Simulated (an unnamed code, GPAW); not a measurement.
# SrCu2S2 (model structure): convergence and level of theory in optics

Settings are changed, step by step, from a base run on SrCu2S2 (model structure). The structure is a model built here, which may or may not match a known phase. It was built so: All Ca replaced by Sr in the P-3m1 structure of CaCu2S2. The cell is first relaxed with the unnamed code.

Main program and level: GPAW 26.7.0; DFT, PBE, plane-wave PAW (GPAW data sets), scalar-relativistic, RPA, optical limit.

### Step 1. The structure

It takes space group P-3m1 (No. 164, trigonal). Conventional cell: a = 4.044 Å, b = 4.044 Å, c = 6.695 Å, α = 90.00°, β = 90.00°, γ = 120.00°. Nearest to Sr lie 6 S at 2.89 Å. Cu has 4 S at 2.48 Å nearest. S has 4 Cu at 2.48 Å and 3 Sr at 2.89 Å nearest. All Ca replaced by Sr in the P-3m1 structure of CaCu2S2. Farther neighbours and most contacts between anions are not listed.

### Step 2. Relaxation

Spectra hang on bond lengths, so the cell is first brought to its minimum.

This step: DFT, PBE, plane-wave PAW, default files, scalar-relativistic, relaxation (unnamed code).

input.yaml

```yaml
crystal:
  lattice:
    - [4.0436522701, -2.9e-09, 0.0]
    - [-2.0218261325, 3.5019055914, 0.0]
    - [0.0, 0.0, 6.69460508]
  atoms:
    - { symbol: Sr, position: [0.0, 0.0, 0.0] }
    - { symbol: Cu, position: [0.6666666667, 0.3333333333, 0.62351] }
    - { symbol: Cu, position: [0.3333333333, 0.6666666667, 0.37649] }
    - { symbol: S, position: [0.6666666667, 0.3333333333, 0.2537] }
    - { symbol: S, position: [0.3333333333, 0.6666666667, 0.7463] }
kpoints:
  mp_grid: { grid: [6, 6, 4] }
scf:
  occupations: { method: fermi_dirac, width: 0.05 }
hamiltonian:
  xc: pbe
output:
  forces: true
  stress: true
relax:
  f_tol: 0.02
  max_steps: 50
  cell: {}
```

Run with:

```sh
dft run input.yaml --threads 1 --pin off --max-ram 4096MiB --backend cpu --events-out ev --progress --plain --runs-dir out
```

Numbers of over 12 decimals in the logs are rounded to 6 here.

What it wrote:

```text
Engine: dft, aarch64-unknown-linux-gnu
Pseudopotentials: kind: paw
Pseudopotential: Sr, paw, valence charge 10, recommended cutoff 420 eV (normal), Sr.paw
Pseudopotential: Cu, paw, valence charge 19, recommended cutoff 420 eV (normal), Cu.paw
Pseudopotential: S, paw, valence charge 6, recommended cutoff 420 eV (normal), S.paw
Functional definition: PBE
  parameter kappa = 0.804
[...]
cell:  # Å, volume = 94.2166 Å³
    - [4.004779, -2.894150113512141e-9, 5.435266232475087e-19]
    - [-2.002389, 3.468240, -1.087053246495024e-18]
    - [8.998538562460414e-19, -1.558592601006149e-18, 6.783279]
  atoms:
    - { symbol: Sr, position: [0, 0, 0] }
    - { symbol: Cu, position: [0.666667, 0.333333, 0.626182] }
    - { symbol: Cu, position: [0.333333, 0.666667, 0.373818] }
    - { symbol: S, position: [0.666667, 0.333333, 0.272274] }
    - { symbol: S, position: [0.333333, 0.666667, 0.727726] }
[key lines of the parts left out:]
SCF converged after 8 iterations
Free energy (F): -18603.280646 eV
Fermi energy:    10.471902 eV
P = ⅓ Tr σ = -0.0037 GPa (-0.037 kbar)
```

Wall time 31 s (1 thread of Arm Neoverse V1, shared host); peak memory 0.39 GiB.

Step by step:

| step | energy less that of the first step (eV) | largest force component (eV/Å) | pressure (GPa) | volume (Å³) |
| --- | --- | --- | --- | --- |
| 1 | 0.0000 | 1.0700 | -0.47 | 94.80 |
| 2 | -0.0602 | 0.1848 | -3.17 | 99.29 |
| 3 | -0.1314 | 0.0669 | -0.71 | 95.21 |
| 4 | -0.1350 | 0.0463 | 0.09 | 94.14 |
| 5 | -0.1355 | 0.0353 | 0.07 | 94.16 |
| 6 | -0.1360 | 0.0081 | -0.01 | 94.22 |
| 7* | -0.1358 | 0.0080 | 0.00 | 94.22 |

Relaxation steps marked * repeat the geometry before them on a plane-wave basis chosen anew for their cell, so energy and pressure can jump there.

Forces are held to the 12 operations that the run works with; a distortion that breaks them can't arise in this run.

| conventional cell, symmetrised | before | after | change |
| --- | --- | --- | --- |
| a (Å) | 4.044 | 4.005 | -1.0 % |
| b (Å) | 4.044 | 4.005 | -1.0 % |
| c (Å) | 6.695 | 6.783 | +1.3 % |
| volume (Å³/atom) | 18.96 | 18.84 | -0.6 % |

The atoms that moved most (Å, as changes of fractional coordinates times the final cell):

| atom | dx | dy | dz | length |
| --- | --- | --- | --- | --- |
| S4 | 0.000 | 0.000 | 0.126 | 0.126 |
| S5 | 0.000 | 0.000 | -0.126 | 0.126 |
| Cu2 | 0.000 | 0.000 | 0.018 | 0.018 |
| Cu3 | 0.000 | 0.000 | -0.018 | 0.018 |

Final coordinates:

```xyz
5
Lattice="4.0048 0.0000 0.0000 -2.0024 3.4682 0.0000 0.0000 0.0000 6.7833" Properties=species:S:1:pos:R:3 pbc="T T T"
Sr    0.0000    0.0000    0.0000
Cu    2.0024    1.1561    4.2476
Cu    0.0000    2.3122    2.5357
S     2.0024    1.1561    1.8469
S     0.0000    2.3122    4.9364
```

The relaxation ends with a largest force component of 0.0080 eV/Å and a pressure of 0.00 GPa.

### Step 3. Ground state

The self-consistent density comes first; it also tells whether there is a gap, which decides the occupations and the need for a Drude term.

This step: DFT, PBE, plane-wave PAW (GPAW data sets), scalar-relativistic, ground state (GPAW 26.7.0).

gs.py

```python
from ase import Atoms
from ase.dft.bandgap import bandgap
from gpaw import GPAW, PW, FermiDirac

atoms = Atoms(['Sr', 'Cu', 'Cu', 'S', 'S'],
              cell=[[4.004778614427, -0.000000002893, 0.000000000000],
                    [-2.002389304708, 3.468240018073, 0.000000000000],
                    [0.000000000000, 0.000000000000, 6.783279162400]],
              scaled_positions=[[1.000000000000, 1.000000000000, 0.000000000000],
                                [0.666666666667, 0.333333333333, 0.626182322700],
                                [0.333333333333, 0.666666666667, 0.373817677300],
                                [0.666666666667, 0.333333333333, 0.272274290800],
                                [0.333333333333, 0.666666666667, 0.727725709200]],
              pbc=[True, True, True])
atoms.calc = GPAW(mode=PW(400), xc='PBE', kpts={'size': (7, 7, 4), 'gamma': True},
                  occupations=FermiDirac(0.05), maxiter=150, txt='gs.txt')
print('energy (eV)', atoms.get_potential_energy())
print('Fermi level (eV)', atoms.calc.get_fermi_level())
print('valence electrons', atoms.calc.get_number_of_electrons())
print('gap (eV)', bandgap(atoms.calc, output=None)[0])
print('direct gap (eV)', bandgap(atoms.calc, direct=True, output=None)[0])
atoms.calc.write('gs.gpw')
```

Run with:

```sh
OMP_NUM_THREADS=1 python gs.py
```

What it wrote:

```text
__  _  _
 | _ |_)|_||  |
 |__||  | ||/\| - 26.7.0

Versions:
  Python: 3.12.14
  ASE:    3.29.0
  Numpy:  2.5.5
  Scipy:  1.18.1
  Libxc:  7.0.0

Input parameters:
  mode=PW(ecut=400.0),
  kpts=MonkhorstPack(size=(7, 7, 4), gamma=True),
  maxiter=150,
  occupations=Occupations(name='fermi-dirac', width=0.05, fixmagmom=False),
  xc=XC(name='PBE')

Diagonalizing LCAO Hamiltonian
Converting LCAO to pw mode

        S

[...]
|         14 |         4.662 |     2.000 |
|         15 |         4.920 |     2.000 |
[...]
|         29 |        12.582 |     0.000 |
|         30 |        12.582 |     0.000 |

Gap: 0.846 eV
Transition (v -> c):
  (s=0, k=0, n=21, [0.00, 0.00, 0.00]) -> (s=0, k=0, n=22, [0.00, 0.00, 0.00])
No difference between direct/indirect transitions

--- standard output ---
energy (eV) -21.491701
Fermi level (eV) 7.116505
valence electrons 44.0
gap (eV) 0.846053
direct gap (eV) 0.846053
[key lines of the parts left out:]
Converged in 12 steps
Free energy:     -21.491703
dipole moment: (-23.565687, 13.605655, -26.610316)  # |e|*Ang
```

This step gave:

| Property | Result |
| --- | --- |
| energy | -21.49 eV |
| Fermi energy | 7.117 eV |
| gap on the k-mesh | 0.8461 eV |
| direct gap on the mesh | 0.8461 eV |
| electrons | 44 |

There is a gap, 0.85 eV on this mesh (points off the mesh can give less), so no carriers' term is needed.

### Step 4. Bands for the response

The response needs many more empty bands than the density does.

This step: DFT, PBE, plane-wave PAW (GPAW data sets), scalar-relativistic, bands at fixed density (GPAW 26.7.0).

nscf.py

```python
from ase.dft.bandgap import bandgap
from gpaw import GPAW, FermiDirac

calc = GPAW('gs.gpw').fixed_density(kpts={'size': (12, 12, 6), 'gamma': True}, nbands=60, convergence={'bands': 54},
                                    occupations=FermiDirac(0.001), txt='nscf.txt')
print('gap (eV)', bandgap(calc, output=None)[0])
print('direct gap (eV)', bandgap(calc, direct=True, output=None)[0])
print('top band over the Fermi level (eV)', min(calc.get_eigenvalues(kpt=k)[53] for k in range(len(calc.get_ibz_k_points()))) - calc.get_fermi_level())
calc.write('full.gpw', mode='all')
```

Run with:

```sh
OMP_NUM_THREADS=1 python nscf.py
```

What it wrote:

```text
Diagonalizing LCAO Hamiltonian
Converting LCAO to pw mode
convergence criteria:
- Maximum integral of absolute [eigenst]ate change: 4e-08 eV^2 / valence electron
maximum number of iterations: 150

SCF iterations
|iter     |      energy | eigst |  dens |
|iter:   1||             | +3.11 |       |
|iter:   2||             | +1.99 |       |
|iter:   3||             | +0.94 |       |
[...]
|iter:  14||             | -6.97 |       |
|iter:  15||             | -7.32 |       |
|iter:  16||             | -7.59c|       |
SCF steps: 16
  __  _  _
 | _ |_)|_||  |
 |__||  | ||/\| - 26.7.0

Versions:
  Python: 3.12.14
  ASE:    3.29.0
  Numpy:  2.5.5
  Scipy:  1.18.1
  Libxc:  7.0.0

Input parameters:
  mode=PW(ecut=400.0),
  convergence={'bands': 54},
  gpts=array([20, 20, 32]),
  kpts=MonkhorstPack(size=(12, 12, 6), gamma=True),
  maxiter=150,
  nbands=60,
  occupations=Occupations(name='fermi-dirac', width=0.001, fixmagmom=False),
  parallel={},
  xc=XC(name='PBE')

--- standard output ---
gap (eV) 0.846053
direct gap (eV) 0.846053
top band over the Fermi level (eV) 19.894307
```

### Step 5. Dielectric function, RPA

Local fields let the induced charge screen the field inside the cell, which as a rule lowers ε, most along directions where the density is uneven.

This step: DFT, PBE, plane-wave PAW (GPAW data sets), scalar-relativistic, RPA, optical limit (GPAW 26.7.0).

df.py

```python
from gpaw.response.df import DielectricFunction

df = DielectricFunction('full.gpw', frequencies={'type': 'nonlinear', 'domega0': 0.03, 'omega2': 8},
                        ecut=50,
                        eta=0.1,
                        nbands=54,
                        txt='df.txt')
for direction in ['x', 'z']:
    df.get_dielectric_function(xc='RPA', direction=direction, filename=f'df_{direction}.csv')
```

Run with:

```sh
OMP_NUM_THREADS=1 python df.py
```

What it wrote:

```text
Using integrator: PointIntegrator
NonLinearFrequencyDescriptor(from 0.000 to 58.501 eV, 485 points)
Nonperiodic BCs:  [False False False]
Using integrator: PointIntegrator
NonLinearFrequencyDescriptor(from 0.000 to 58.501 eV, 485 points)
Nonperiodic BCs:  [False False False]

Calculating chi0 body with:
    Ground state adapter containing:
    Number of spins: 1
    Number of kpoints: 864
    Number of irreducible kpoints: 100
    Number of completely occupied states: 22
    Number of partially occupied states: 22

    Linear response parametrization:
    q_c: [0.0, 0.0, 0.0]
[...]
Calculating chi0 optical extensions with:
    Ground state adapter containing:
    Number of spins: 1
    Number of kpoints: 864
    Number of irreducible kpoints: 100
    Number of completely occupied states: 22
    Number of partially occupied states: 22

    Linear response parametrization:
    Number of frequency points: 485
    Planewave cutoff: 50.0
    Number of bands: 54
    Number of planewaves: 67
    Broadening (eta): 0.1
Integrating chi0 head and wings.

Symmetries of q_c:
    Direct symmetries (Uq -> q): 12
    Indirect symmetries (TUq -> q): 0
In total 12 allowed symmetries.

100 groups of equivalent kpoints. 88.425926% reduction.

Integral kind: spectral function wings
```

Numbers from this step:

```
electronic dielectric constant ε∞, mean over x, y and z (by symmetry where fewer were run) : 8.154
```

The Im ε has structure finer than the step of the table below, so its rows give means over 0.5 eV, whole bins alone (the curve runs from 0 to 15.0 eV). Peaks (eV: height): E ∥ x 3.14: 7.56, 6.39: 6.48; E ∥ z 2.94: 9.37, 6.28: 6.10, 7.27: 6.14, 8.33: 5.23.

Sum at mesh points, not converged in k; values under the direct gap are tails of Lorentzian lines. Im ε against photon energy; means over each step:

| photon energy (eV) | E ∥ x | E ∥ z |
| --- | --- | --- |
| 0.5 | 0.200 | 0.111 |
| 1.0 | 0.848 | 0.647 |
| 1.5 | 1.72 | 1.63 |
| 2.0 | 2.58 | 2.38 |
| 2.5 | 5.83 | 6.43 |
| 3.0 | 6.99 | 8.75 |
| 3.5 | 6.81 | 6.24 |
| 4.0 | 6.01 | 5.31 |
| 4.5 | 5.62 | 5.29 |
| 5.0 | 5.08 | 4.85 |
| 5.5 | 4.99 | 4.82 |
| 6.0 | 6.30 | 5.63 |
| 6.5 | 6.15 | 5.59 |
| 7.0 | 6.05 | 5.45 |
| 7.5 | 5.25 | 4.67 |
| 8.0 | 4.92 | 4.80 |
| 8.5 | 4.27 | 4.88 |
| 9.0 | 3.56 | 3.90 |
| 9.5 | 3.04 | 3.30 |
| 10.0 | 2.54 | 2.73 |
| 10.5 | 2.07 | 2.18 |
| 11.0 | 1.88 | 1.98 |
| 11.5 | 1.58 | 1.77 |
| 12.0 | 1.41 | 1.66 |
| 12.5 | 1.32 | 1.50 |
| 13.0 | 1.17 | 1.34 |
| 13.5 | 1.06 | 1.22 |
| 14.0 | 0.853 | 1.04 |
| 14.5 | 0.698 | 0.952 |

### Step 6. Scissors of 1 eV

The gap is opened by hand; the transitions move up and the static response falls.

Changes to df.py since step 5:

```diff
@@ -6,4 +6,5 @@
                         nbands=54,
+                        eshift=1,
                         txt='df.txt')
-for direction in ['x', 'z']:
+for direction in ['x']:
     df.get_dielectric_function(xc='RPA', direction=direction, filename=f'df_{direction}.csv')
```

Run with:

```sh
OMP_NUM_THREADS=1 python df.py
```

What it wrote:

```text
Using integrator: PointIntegrator
NonLinearFrequencyDescriptor(from 0.000 to 58.501 eV, 485 points)
Nonperiodic BCs:  [False False False]
Using integrator: PointIntegrator
NonLinearFrequencyDescriptor(from 0.000 to 58.501 eV, 485 points)
Nonperiodic BCs:  [False False False]

Calculating chi0 body with:
    Ground state adapter containing:
    Number of spins: 1
    Number of kpoints: 864
    Number of irreducible kpoints: 100
    Number of completely occupied states: 22
    Number of partially occupied states: 22

    Linear response parametrization:
    q_c: [0.0, 0.0, 0.0]
[...]
Calculating chi0 optical extensions with:
    Ground state adapter containing:
    Number of spins: 1
    Number of kpoints: 864
    Number of irreducible kpoints: 100
    Number of completely occupied states: 22
    Number of partially occupied states: 22

    Linear response parametrization:
    Number of frequency points: 485
    Planewave cutoff: 50.0
    Number of bands: 54
    Number of planewaves: 67
    Broadening (eta): 0.1
Integrating chi0 head and wings.

Symmetries of q_c:
    Direct symmetries (Uq -> q): 12
    Indirect symmetries (TUq -> q): 0
In total 12 allowed symmetries.

100 groups of equivalent kpoints. 88.425926% reduction.

Integral kind: spectral function wings
```

Read-outs, printed or worked out from the files:

* electronic dielectric constant ε∞ along x: 6.693
* main peak of Im epsilon, first axis: 4.148 eV

The runs together. Im ε against photon energy; read off at these points:

| photon energy (eV) | base run | scissors of 1 eV |
| --- | --- | --- |
| 0.00 | 0 | 0 |
| 0.50 | 0.147 | 0.0290 |
| 1.00 | 0.603 | 0.0703 |
| 1.50 | 1.65 | 0.190 |
| 2.00 | 2.67 | 0.638 |
| 2.50 | 5.99 | 1.67 |
| 3.00 | 6.78 | 2.68 |
| 3.14 | 7.55 | 2.98 |
| 3.50 | 6.87 | 6.02 |
| 4.00 | 6.11 | 6.81 |
| 4.16 | 5.61 | 7.56 |
| 4.50 | 5.58 | 6.91 |
| 5.00 | 4.83 | 6.14 |
| 5.50 | 4.96 | 5.60 |
| 6.00 | 6.35 | 4.86 |
| 6.39 | 6.48 | 4.54 |
| 6.50 | 6.24 | 4.97 |
| 7.00 | 6.13 | 6.38 |
| 7.38 | 5.68 | 6.50 |
| 7.50 | 5.19 | 6.27 |
| 8.00 | 4.92 | 6.16 |
| 8.50 | 4.22 | 5.20 |
| 9.00 | 3.66 | 4.94 |
| 9.50 | 3.05 | 4.25 |
| 10.00 | 2.50 | 3.69 |
| 10.50 | 2.03 | 3.07 |
| 11.00 | 1.91 | 2.53 |
| 11.50 | 1.59 | 2.05 |
| 12.00 | 1.39 | 1.93 |
| 12.50 | 1.33 | 1.61 |
| 13.00 | 1.17 | 1.40 |
| 13.50 | 1.08 | 1.35 |
| 14.00 | 0.866 | 1.18 |
| 14.50 | 0.683 | 1.09 |

ε∞ along x goes from 8.19 to 6.69.

### Step 7. Local-field cutoff, 15 eV

Local fields come from the short-wavelength part of the response; the cutoff sets how many plane waves describe it.

df.py

```python
from gpaw.response.df import DielectricFunction

df = DielectricFunction('full.gpw', frequencies={'type': 'nonlinear', 'domega0': 0.03, 'omega2': 8},
                        ecut=15,
                        eta=0.1,
                        nbands=54,
                        txt='df.txt')
for direction in ['z']:
    df.get_dielectric_function(xc='RPA', direction=direction, filename=f'df_{direction}.csv')
```

Run with:

```sh
OMP_NUM_THREADS=1 python df.py
```

What it wrote:

```text
Using integrator: PointIntegrator
NonLinearFrequencyDescriptor(from 0.000 to 58.501 eV, 485 points)
Nonperiodic BCs:  [False False False]
Using integrator: PointIntegrator
NonLinearFrequencyDescriptor(from 0.000 to 58.501 eV, 485 points)
Nonperiodic BCs:  [False False False]

Calculating chi0 body with:
    Ground state adapter containing:
    Number of spins: 1
    Number of kpoints: 864
    Number of irreducible kpoints: 100
    Number of completely occupied states: 22
    Number of partially occupied states: 22

    Linear response parametrization:
    q_c: [0.0, 0.0, 0.0]
[...]
Calculating chi0 optical extensions with:
    Ground state adapter containing:
    Number of spins: 1
    Number of kpoints: 864
    Number of irreducible kpoints: 100
    Number of completely occupied states: 22
    Number of partially occupied states: 22

    Linear response parametrization:
    Number of frequency points: 485
    Planewave cutoff: 15.0
    Number of bands: 54
    Number of planewaves: 11
    Broadening (eta): 0.1
Integrating chi0 head and wings.

Symmetries of q_c:
    Direct symmetries (Uq -> q): 12
    Indirect symmetries (TUq -> q): 0
In total 12 allowed symmetries.

100 groups of equivalent kpoints. 88.425926% reduction.

Integral kind: spectral function wings
```

This step gave:

| Quantity | Value |
| --- | --- |
| electronic dielectric constant ε∞ along z | 8.532 |

The local-field cutoff is low, so local fields may not be converged.

The Im ε has structure finer than the step of the table below, so its rows give means over 0.5 eV, whole bins alone (the curve runs from 0 to 15.0 eV). Peaks (eV: height): base run 2.94: 9.37, 6.28: 6.10, 7.27: 6.14, 8.33: 5.23; local-field cutoff, 15 eV 2.94: 9.96, 6.28: 6.79, 7.21: 6.72, 8.15: 6.03.

The runs together. The Im ε by photon energy; means over each step:

| photon energy (eV) | base run | local-field cutoff, 15 eV |
| --- | --- | --- |
| 0.5 | 0.111 | 0.115 |
| 1.0 | 0.647 | 0.658 |
| 1.5 | 1.63 | 1.67 |
| 2.0 | 2.38 | 2.48 |
| 2.5 | 6.43 | 6.92 |
| 3.0 | 8.75 | 9.23 |
| 3.5 | 6.24 | 6.37 |
| 4.0 | 5.31 | 5.42 |
| 4.5 | 5.29 | 5.45 |
| 5.0 | 4.85 | 4.91 |
| 5.5 | 4.82 | 4.88 |
| 6.0 | 5.63 | 6.19 |
| 6.5 | 5.59 | 6.21 |
| 7.0 | 5.45 | 6.11 |
| 7.5 | 4.67 | 5.00 |
| 8.0 | 4.80 | 5.60 |
| 8.5 | 4.88 | 5.33 |
| 9.0 | 3.90 | 4.23 |
| 9.5 | 3.30 | 3.74 |
| 10.0 | 2.73 | 3.10 |
| 10.5 | 2.18 | 2.54 |
| 11.0 | 1.98 | 2.27 |
| 11.5 | 1.77 | 2.09 |
| 12.0 | 1.66 | 2.05 |
| 12.5 | 1.50 | 1.90 |
| 13.0 | 1.34 | 1.62 |
| 13.5 | 1.22 | 1.44 |
| 14.0 | 1.04 | 1.23 |
| 14.5 | 0.952 | 1.22 |

ε∞ along z goes from 8.09 to 8.53.

### Step 8. Another setting tried

In this try the input is made faulty on purpose, to show what that does.

df.py

```python
from gpaw.response.df import DielectricFunction

df = DielectricFunction('full.gpw', frequencies={'type': 'nonlinear', 'domega0': 0.03, 'omega2': 8},
                        ecut=50,
                        eta=0.1,
                        nbands=114,
                        txt='df.txt')
for direction in ['x']:
    df.get_dielectric_function(xc='RPA', direction=direction, filename=f'df_{direction}.csv')
```

Run with:

```sh
OMP_NUM_THREADS=1 python df.py
```

What it wrote:

```text

--- standard output ---
[traceback left out]
AssertionError: (114, 60)
```

The run ended with an error.

The fault put into the input: more bands than the ground-state file holds.

The cure is to go back to the base run's input.

[end of part 1 of 2]

[Machine, clock and banner lines and Python warnings are left out of the logs.]

[Logs are printed without paths, hosts, clocks, repeated set-up lines and the standing remarks that a program may print on its own settings, such as how far it seeks lower states.]

[Hosts, paths, dates, database ids (printed as entryN), source tags and the programs' standing remarks are cut or masked in the printed files.]
